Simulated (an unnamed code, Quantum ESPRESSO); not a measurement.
## Sn1-xHfxS2 sheet: energy of mixing

What does it cost to mix the two end members?

Calculated with Quantum ESPRESSO 7.5, PBEsol, GBRV 1.5 ultrasoft potentials, cutoff 680 eV, Fermi–Dirac smearing 0.02 eV, k-mesh 5×5×2, no spin polarisation, no spin-orbit coupling.

Each composition is one ordered cell of the monolayer structure with 4 sites to fill (x is the share of Hf on the Sn sites), chosen so that its near-neighbour pairs are as close to random as the cell allows, with the vacuum held and the sheet relaxed in its plane. The cell at x = 0.25: a = 7.2472 Å, b = 7.2472 Å, c = 17.8985 Å, α = 90.00°, β = 90.00°, γ = 120.00°.

```csv
atom,x,y,z
Hf,0.0000,0.0000,0.5000
Sn,0.0000,0.5000,0.5000
Sn,0.5000,0.0000,0.5000
Sn,0.5000,0.5000,0.5000
S,0.3307,0.1654,0.4171
S,0.1654,0.3307,0.5829
S,0.3333,0.6667,0.4181
S,0.1654,0.8346,0.5829
S,0.8346,0.1654,0.4171
S,0.6667,0.3333,0.5819
S,0.8346,0.6693,0.4171
S,0.6693,0.8346,0.5829
```

```csv
x,formula,space group,mixing energy for each mixed site (meV)
0,SnS2,P-3m1,0.0
0.25,HfSn3S8,P-3m1,154.1
0.5,HfSnS4,P2/m,190.3
1,HfS2,P-3m1,0.0
```

**Question.** Fit the trend and give the value at x = 0.75, a row left out above.

The law is y = (1 − x) y0 + x y1 − b x(1 − x). With w = x(1 − x) and δ the distance of each inner row from the straight line, b = −Σδw/Σw².

| x | w | δ |
| --- | --- | --- |
| 0.25 | 0.1875 | 154.1 |
| 0.5 | 0.2500 | 190.3 |

Σδw = 76.47 and Σw² = 0.09766, so b = −783 meV. At x = 0.75 the law gives 146.8 meV. The run itself gives 145.4 meV, so the estimate misses by 1.4 meV; the fitted rows themselves lie up to 7.3 meV off the law.

The interaction parameter of a regular solution is Ω = −b = 783 meV for each mixed site. It is positive, and Ω/2k_B = 4544 K is the top of the miscibility gap in that model, a rough figure that leaves out vibrations, ordering and substrate strain.

One small ordered cell stands for each composition, so a random alloy may differ.

Measured cost of this study's runs, whether or not they are used above, on shared hosts:

| program | run | level | formula | atoms | k-mesh | cutoff | hardware | wall time |
| --- | --- | --- | --- | --- | --- | --- | --- | --- |
| unnamed code | cell relaxation | PBE-D3(BJ) | HfS2 | 3 | 9×9×5 | 600 eV | 4 threads of Arm Neoverse V1 | 9.8 s |
| unnamed code | cell relaxation | PBE-D3(BJ) | SnS2 | 3 | 9×9×5 | 600 eV | 4 threads of Arm Neoverse V1 | 9.5 s |

[Logs are printed without paths, hosts, clocks, repeated set-up lines and the standing remarks that a program may print on its own settings, such as how far it seeks lower states.]
